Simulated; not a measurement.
## MgH2, mode at q = (0.25, -0.5, -0.25) of 612.0i cm⁻¹, pattern of space group no. 142: energy from the parent against largest atomic shift, fitted and tested on a withheld row

System: MgH2, mode at q = (0.25, -0.5, -0.25) of 612.0i cm⁻¹, pattern of space group no. 142, 4 Mg and 8 H in the cell. Cell as run: a = 4.729, b = 4.729, c = 5.792 Å, angles 65.9, 65.9, 90.0°, 12 atoms. From the study “MgH2 (Fm-3m): a soft mode frozen in”.

Method: DFT PBEsol, scalar-relativistic, plane waves, norm-conserving pseudopotentials. Settings shared by all rows: cutoff 1142.88 eV. Each path keeps the symmetry of its pattern, so a lower phase may lie along a pattern not tried. A phonon run warned that its eigensolver left some bands unconverged in a pass.

The table, with one value held back:

```
largest atomic shift (Å)  energy from the parent (meV/atom)
                       0                               0.00
                    0.04                              -0.60
                    0.08                              -2.79
                    0.14                              -8.72
                    0.22                             -17.66
                    0.32                                  ?
                    0.45                              -5.04
                     0.6                              40.62
```

Q: What energy from the parent should the row at largest atomic shift = 0.32 Å hold? Fit a suitable law to the other rows.

**Law.** Measured from the parent, where it is zero, the energy is expanded in even powers of the amplitude, as for a mode whose two signs are alike. In symbols, E = c2 u² + c4 u⁴ + c6 u⁶, with energy from the parent in meV/atom.

**Fit.** Least squares on 6 rows gives c2 = -510.13, c4 = 3251.7 and c6 = -4225.65.

```csv
largest atomic shift (Å),computed,fit,computed − fit
0.04,-0.60,-0.808,0.208
0.08,-2.79,-3.133,0.343
0.14,-8.72,-8.781,0.061
0.22,-17.66,-17.552,-0.108
0.45,-5.04,-5.050,0.010
0.6,40.62,40.622,-0.002
```

The quadratic term is negative, so the parent is unstable along this mode; the fit's minimum lies at u = 0.311 Å, 22.7 meV/atom down.

**Prediction.** At largest atomic shift = 0.32 Å the law predicts -22.678 meV/atom. The computed value is -20.74 meV/atom, 1.938 above the prediction (8.5 % of it). The row lies between fitted rows, so this is an interpolation. The miss is 11 times the rms residual of the fit, 0.171.

So the prediction fails: the law follows the fitted rows but not this one.

Wall times in the study that this comes from, which may hold more runs than are used here (PBEsol, MgH2, cutoff 1142.9 eV), all on 4 threads of Arm Neoverse V2, shared host:

| run | atoms | k-mesh | q-mesh | runs | wall time |
| --- | --- | --- | --- | --- | --- |
| SCF | 3 | 6×6×6 | – | 1 | 0.31 s |
| cell relaxation | 3 | 14×14×14 | – | 1 | 5.8 s |
| cell relaxation | 3 | 16×16×16 | – | 1 | 7.8 s |
| DFPT phonons | 3 | 16×16×16 | – | 1 | 19 s |
| DFPT phonons | 3 | 16×16×16 | 4×4×4 | 3 | 10 to 12 min each |
| SCF | 3 | 16×16×16 | – | 2 | 1.8 s each |
| SCF | 6 | 10×10×8 | – | 8 | 3.1 to 4.5 s each |
| cell relaxation | 6 | 10×10×8 | – | 1 | 39 s |
| cell relaxation | 6 | 8×8×6 | – | 1 | 5.4 s |
| DFPT phonons and Raman tensors | 6 | 8×8×6 | – | 1 | 5.2 min |
| SCF | 12 | 8×8×8 | – | 8 | 7.5 to 11 s each |

[Logs are printed without paths, hosts, clocks, repeated set-up lines and the standing remarks that a program may print on its own settings, such as how far it seeks lower states.]

[Hosts, paths, dates, database ids (printed as entryN), source tags and the programs' standing remarks are cut or masked in the printed files.]
